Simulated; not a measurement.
# Ti (Im-3m) as a conductor: channels at the Fermi level, part 2 of 2

Is Ti (Im-3m) a good ballistic conductor along one low-index direction?

unnamed code; plane-wave DFT, PBE, norm-conserving files; ballistic transport by layer matching (Landauer), zero bias.

So far, open channels per spin nearest the Fermi level: step 3 (current along the normal of (100)) 2.29.

This is not the structure that Ti takes at ambient pressure and room temperature (hexagonal, No. 194); it is a model or a phase of other conditions.

## 4. Current along the normal of (110)

The cell is set up so that its first two vectors span the (110) plane. A perfect crystal passes every channel, so the count of right-moving states at the Fermi level is the result.

This run holds the same structure in another cell (a 3.282 → 2.842 Å, b 3.282 → 2.842 Å, c 3.282 → 4.641 Å, γ 90.0 → 109.5°).

Input file input.yaml:

```yaml
crystal:
  lattice:
    - [2.8422953752, 0.0, 0.0]
    - [-0.9474317917, 2.6797417786, 0.0]
    - [0.0, 0.0, 4.6414489117]
  atoms:
    - { symbol: Ti, position: [0.0, 0.0, 0.0] }
    - { symbol: Ti, position: [0.5, 0.5, 0.5] }
hamiltonian:
  xc: pbe
  pseudopotentials: { kind: nc }
scf:
  occupations: { method: fermi_dirac, width: 0.05 }
kpoints:
  mp_grid: { grid: [15, 15, 9] }
output:
  transmission:
    leads: [[0, 0]]
    kmesh: [30, 30]
    e_range: [-0.27, 0.27]
    de: 0.036
```

Launch:

```
$ dft run input.yaml --threads 2 --pin off --max-ram 4096MiB --backend cpu --events-out ev --progress --plain --runs-dir out
```

Numbers of over 12 decimals in the logs are rounded to 6 here.

What it wrote:

```text
Engine: dft, aarch64-unknown-linux-gnu
Pseudopotentials: kind: nc
Pseudopotential: Ti, nc, valence charge 12, recommended cutoff 1155 eV (normal), Ti.nc.paw
Functional definition: PBE
  parameter kappa = 0.804
  parameter beta = 0.066725
  exchange = pbe_x(kappa = kappa, mu = beta*pi^2/3)
  correlation = pbe_c(beta = beta)
Crystal: 2 atoms, lattice volume = 35.352 Å³
Basis set: ecut = 1155 eV, 3137 PW (Γ)
Bands: 16, of which v1, the nominal top of the filled ones, is band 12 counted from 1 (11 counted from 0)
Symmetry: 16 space group operations
Space group: Im-3m (ITA 229), of the structure as read, at distance tolerance 3.3e-5 Å
k-points: 320 of 2025
Non-local potential: Ti, projectors of the file, l = 0: 2, l = 1: 2, l = 2: 2
Initial density: superposition of atomic densities (chi_scale 0.1, normalization cell)
Initial wavefunctions: pseudopotential atomic-orbital guess
Functional: x = pbe(κ = 0.804, μ = 0.219515), c = pbe(β = 0.066725)
SCF iter   1: F=—  HF=-3236.773968 eV  |F-HF|=—  |Δ(HF+E_count)|=         —  Δρ=5.38e-2  dr2=1.10e0  ethr=3.10e-3  ⟨swp⟩=5.4  Hψ=25085  notcnv=0
preconditioner: auto → none  [metal: Δε(μ)=0.004 eV  Ē_g=3.132 eV  σ=0.050 eV  W_gap=0.02  n_scr=6 (ndim 8)  ℏωp=17.7 eV  f_vac=0.000  D(μ)=4.63/eV (n_scr^D=70)  sad-step TF]
SCF iter   2: F=—  HF=-3236.472377 eV  |F-HF|=—  |Δ(HF+E_count)|=   3.02e-1  Δρ=1.67e-2  dr2=1.18e-1  ethr=3.10e-3  ⟨swp⟩=3.8  Hψ=12413  notcnv=0
SCF iter   3: F=—  HF=-3236.445880 eV  |F-HF|=—  |Δ(HF+E_count)|=   2.65e-2  Δρ=4.87e-3  dr2=3.36e-3  ethr=4.90e-4  ⟨swp⟩=3.7  Hψ=10695  notcnv=0
SCF iter   4: F=—  HF=-3236.445747 eV  |F-HF|=—  |Δ(HF+E_count)|=   1.34e-4  Δρ=4.19e-4  dr2=3.89e-5  ethr=1.40e-5  ⟨swp⟩=2.5  Hψ=8369  notcnv=0
SCF iter   5: F=—  HF=-3236.445732 eV  |F-HF|=—  |Δ(HF+E_count)|=   1.48e-5  Δρ=7.77e-5  dr2=9.14e-7  ethr=1.62e-7  ⟨swp⟩=3.3  Hψ=10220  notcnv=0
SCF iter   6: F=-3236.445732 eV  HF=-3236.445732 eV  |F-HF|=1.58e-8  |Δ(HF+E_count)|=   3.04e-7  Δρ=1.42e-5  dr2=2.62e-8  ethr=4.17e-10  ⟨swp⟩=6.6  Hψ=22175  notcnv=0
SCF 1 converged in 6 iterations: F = -3236.445732 eV  dr2 = 2.62e-8
transmission: 300 of 2892 steps passed
transmission: 588 of 2892 steps passed
[...]
transmission: 1740 of 2892 steps passed
WARN: the run was ended behind the SCF: a stop after 1920 completed steps of the transmission. The result of record stands; what else was asked for is given out only as far as it was finished by then, or is formed of that. The run will not end as completed
SCF converged after 6 iterations
Free energy (F): -3236.445732 eV
Harris-Foulkes:  -3236.445732 eV  (|F-HF|=1.58e-8)
Internal energy: -3236.406179 eV  (E = F + TS)
E sigma→0 (E₀):  -3236.425955 eV
Entropy (-TS):   -0.039552 eV (-19.776 meV/atom)
Fermi energy:    12.857616 eV
--- Per-component energies (eV) ---
  E_band       = -320.701238
  E_kinetic    = 1300.515944
  E_local      = -2449.713840  (includes V_loc(G=0)·N_el)
  E_nonlocal   = 16.092900
  E_hartree    = 671.862183
  E_xc         = -475.916353
  E_vxc        = -531.315835  (∫ρ·V_xc dr)
  E_ewald      = -2299.247012
  E_smearing   = -0.039552  (= −TS)
  E_closure    = 0.000000  (closes the sum)
  Σ components = -3236.445732   (vs F -3236.445732, Δ=0.00e0)
--- Band table (eV; the first three rows and the last of 320) ---
  k-point 0: bands = [... 8 lower, 6.9577, 10.4473, 12.4778, 13.8330, 13.8331, 13.8336, 13.9288, 15.5430]
  k-point 1: bands = [... 8 lower, 7.0617, 10.3992, 12.5134, 13.7376, 13.7856, 13.8204, 13.9089, 15.5019]
  k-point 2: bands = [... 8 lower, 7.3666, 10.2048, 12.6174, 13.3755, 13.6518, 13.7649, 14.1304, 15.3732]
  k-point 319: bands = [... 8 lower, 11.2827, 11.3394, 11.6414, 12.0717, 13.7543, 14.4000, 14.6509, 14.8308]
Error: SIGTERM received: cancelled by the caller after 1920 completed steps of the transmission, in an analysis behind the self-consistent cycle: that cycle's result was reported, and what else the deck asks for behind it is given out only as far as it was finished by then, or is formed of that: a resume of the run directory makes the rest
```

It took 48 min on 2 threads of Arm Neoverse N1, shared host; peak memory 0.66 GiB.

The run was cut off at the time limit after its SCF cycle had converged; no result of it is taken.

The program's message: “Error: SIGTERM received: cancelled by the caller after 1920 completed steps of the transmission, in an analysis behind the self-consistent cycle: that cycle's result was reported, and what else the de …”

## 5. Current along the normal of (111)

The cell is set up so that its first two vectors span the (111) plane. A perfect crystal passes every channel, so the count of right-moving states at the Fermi level is the result.

System of this step: Ti. The structure is cubic, space group Im-3m (No. 229). The conventional cell has a = 3.282 Å, b = 3.282 Å, c = 3.282 Å, α = 90.00°, β = 90.00°, γ = 90.00°. Nearest to Ti lie 8 Ti at 2.84 Å. built on the (1 1 1) plane.

Input file input.yaml:

```yaml
crystal:
  lattice:
    - [4.6414489117, 0.0, 0.0]
    - [-2.3207244559, 4.0196126679, 0.0]
    - [0.0, 0.0, 2.8422953752]
  atoms:
    - { symbol: Ti, position: [0.0, 0.0, 0.0] }
    - { symbol: Ti, position: [0.3333333333, 0.6666666667, 0.3333333333] }
    - { symbol: Ti, position: [0.6666666667, 0.3333333333, 0.6666666667] }
hamiltonian:
  xc: pbe
  pseudopotentials: { kind: nc }
scf:
  occupations: { method: fermi_dirac, width: 0.05 }
kpoints:
  mp_grid: { grid: [10, 10, 14] }
output:
  transmission:
    leads: [[0, 0]]
    kmesh: [20, 20]
    e_range: [-0.27, 0.27]
    de: 0.036
```

What it wrote:

```text
Engine: dft, aarch64-unknown-linux-gnu
Pseudopotentials: kind: nc
Pseudopotential: Ti, nc, valence charge 12, recommended cutoff 1155 eV (normal), Ti.nc.paw
Functional definition: PBE
  parameter kappa = 0.804
  parameter beta = 0.066725
  exchange = pbe_x(kappa = kappa, mu = beta*pi^2/3)
  correlation = pbe_c(beta = beta)
Crystal: 3 atoms, lattice volume = 53.028 Å³
Basis set: ecut = 1155 eV, 4713 PW (Γ)
Bands: 22, of which v1, the nominal top of the filled ones, is band 18 counted from 1 (17 counted from 0)
Symmetry: 36 space group operations
Space group: Im-3m (ITA 229), of the structure as read, at distance tolerance 3.8e-5 Å
k-points: 160 of 1400
Non-local potential: Ti, projectors of the file, l = 0: 2, l = 1: 2, l = 2: 2
Initial density: superposition of atomic densities (chi_scale 0.1, normalization cell)
Initial wavefunctions: pseudopotential atomic-orbital guess
Functional: x = pbe(κ = 0.804, μ = 0.219515), c = pbe(β = 0.066725)
SCF iter   1: F=—  HF=-4855.158715 eV  |F-HF|=—  |Δ(HF+E_count)|=         —  Δρ=5.33e-2  dr2=1.63e0  ethr=3.10e-3  ⟨swp⟩=5.9  Hψ=16136  notcnv=0
preconditioner: auto → none  [metal: Δε(μ)=0.001 eV  Ē_g=2.543 eV  σ=0.050 eV  W_gap=0.01  n_scr=8 (ndim 8)  ℏωp=17.7 eV  f_vac=0.000  D(μ)=7.15/eV (n_scr^D=112)  sad-step TF]
SCF iter   2: F=—  HF=-4854.711232 eV  |F-HF|=—  |Δ(HF+E_count)|=   4.47e-1  Δρ=1.70e-2  dr2=1.83e-1  ethr=3.10e-3  ⟨swp⟩=3.8  Hψ=8002  notcnv=0
SCF iter   3: F=—  HF=-4854.670129 eV  |F-HF|=—  |Δ(HF+E_count)|=   4.11e-2  Δρ=4.84e-3  dr2=4.83e-3  ethr=5.10e-4  ⟨swp⟩=4.1  Hψ=7646  notcnv=0
SCF iter   4: F=—  HF=-4854.669960 eV  |F-HF|=—  |Δ(HF+E_count)|=   1.69e-4  Δρ=5.55e-4  dr2=9.15e-5  ethr=1.34e-5  ⟨swp⟩=2.8  Hψ=6259  notcnv=0
SCF iter   5: F=—  HF=-4854.669943 eV  |F-HF|=—  |Δ(HF+E_count)|=   1.67e-5  Δρ=1.01e-4  dr2=2.70e-6  ethr=2.54e-7  ⟨swp⟩=3.0  Hψ=8169  notcnv=0
SCF iter   6: F=-4854.669942 eV  HF=-4854.669942 eV  |F-HF|=4.34e-8  |Δ(HF+E_count)|=   8.63e-7  Δρ=1.59e-5  dr2=6.00e-8  ethr=2.78e-10  ⟨swp⟩=8.4  Hψ=15604  notcnv=0
SCF 1 converged in 6 iterations: F = -4854.669942 eV  dr2 = 6.00e-8
transmission: 30 of 264 steps passed
```

Run time: 9.3 min. Hardware: 2 threads; peak memory 1.3 GiB.

The run was cut off at the time limit after its SCF cycle had converged; no result of it is taken.

## 6. Figures of merit

This step: plane-wave DFT, PBE, norm-conserving files; ballistic transport by layer matching (Landauer), zero bias; Drude sums at 300 K from the states by energy.

Numbers from this step:

- neutral level: -4.45e-4 eV from the run's Fermi level
- DOS at the Fermi level: 2.290 states/eV a cell
- DOS at the Fermi level per atom: 2.290 states/eV an atom
- plasma energies: 5.785, 5.785, 5.785 eV
- r.m.s. Fermi speed: 314433 m/s
- resistivity × relaxation time, principal values: 1.46e-21, 1.46e-21, 1.46e-21 Ω m s
- resistivity × relaxation time: 1.46e-21 Ω m s

Conductivity over relaxation time, 300 K, Cartesian axes of the cell (S/(m s)):

```
684047000000000032768                     0                     0
                    0 684047000000000032768                     0
                    0                     0 684047000000000032768
```

Table of density of states, thermal kernel of 300 K by energy, zero at the neutral level; read off at these points:

energy (eV), density of states, thermal kernel of 300 K (states/eV a cell) and a bar from the least value:
```
    -1.50       1.47 ##############
    -1.40       1.10 ##########
    -1.35       1.00 ########
    -1.25       0.88 #######
    -1.20       0.84 ######
    -1.10       0.79 #####
    -1.00       0.73 #####
    -0.95       0.67 ####
    -0.85       0.61 ###
    -0.75       0.68 ####
    -0.70       0.94 #######
    -0.60       2.34 ##########################
    -0.55       2.42 ###########################
    -0.45       2.37 ##########################
    -0.35       2.67 ##############################
    -0.30       2.67 ##############################
    -0.20       2.53 ############################
    -0.10       2.40 ##########################
    -0.05       2.34 ##########################
     0.00       2.29 #########################
     0.05       2.29 #########################
     0.10       2.42 ###########################
     0.20       2.62 #############################
     0.30       2.33 ##########################
     0.35       2.11 #######################
     0.45       1.78 ##################
     0.55       1.56 ################
     0.60       1.48 ##############
     0.70       1.32 ############
     0.75       1.26 ############
     0.85       1.14 ##########
     0.95       0.79 #####
     1.00       0.53 ##
     1.10       0.37 
     1.20       0.38 
     1.25       0.39 
     1.35       0.43 #
     1.40       0.46 #
     1.50       0.52 ##
```

Squared plasma energy, xx = yy = zz against chemical potential, zero at the neutral level:

```tsv
chemical potential (eV)	squared plasma energy, xx = yy = zz (eV²)
-1.50	24.0
-1.40	21.9
-1.30	19.9
-1.20	18.0
-1.10	15.9
-1.00	13.9
-0.90	12.6
-0.80	12.2
-0.65	14.7
-0.55	19.7
-0.45	23.9
-0.35	28.2
-0.25	31.5
-0.15	33.3
-0.05	33.7
0.00	33.5
0.05	33.6
0.15	38.7
0.25	42.4
0.35	41.8
0.45	39.7
0.55	36.7
0.65	33.1
0.80	26.7
0.90	21.8
1.00	18.0
1.10	17.0
1.20	17.3
1.30	18.2
1.40	19.6
1.50	21.3
```

The last column is rho x lambda for a spherical Fermi surface alone. Sharvin, by row:

```tsv
run	G per area (S/m²)	0.75 / (G per area) (Ω m²)
hkl100	1.63e15	4.59e-16
```

## 7. What came out

| Quantity | Value |
| --- | --- |
| Sharvin conductance along the normal of (100) | 1.6e15 S/m² |
| DOS at the Fermi level per atom | 2.29 states/eV an atom |
| r.m.s. Fermi speed | 3.1e5 m/s |
| resistivity × relaxation time | 1.5e-21 Ω m s |

What this shows: Ti (Im-3m) conducts ballistically at 1.6×10¹⁵ S/m² along the one direction obtained, above copper's free-electron value, G0 k_F²/4π = 1.14×10¹⁵ S/m² for k_F = 1.36 Å⁻¹. This is a form of Ti that a database lists, not the one stable at room conditions. One direction alone gave a result, so an average ρλ isn't obtained. The principal plasma energies differ by 0 %, so the anisotropy is slight. Not obtained: the (110), (111) direction, whose run ended before the conductance. A ballistic conductance counts channels; it says nothing of how often electrons scatter.

[Logs are printed without paths, hosts, clocks, repeated set-up lines and the standing remarks that a program may print on its own settings, such as how far it seeks lower states.]

[Hosts, paths, dates, database ids (printed as entryN), source tags and the programs' standing remarks are cut or masked in the printed files.]
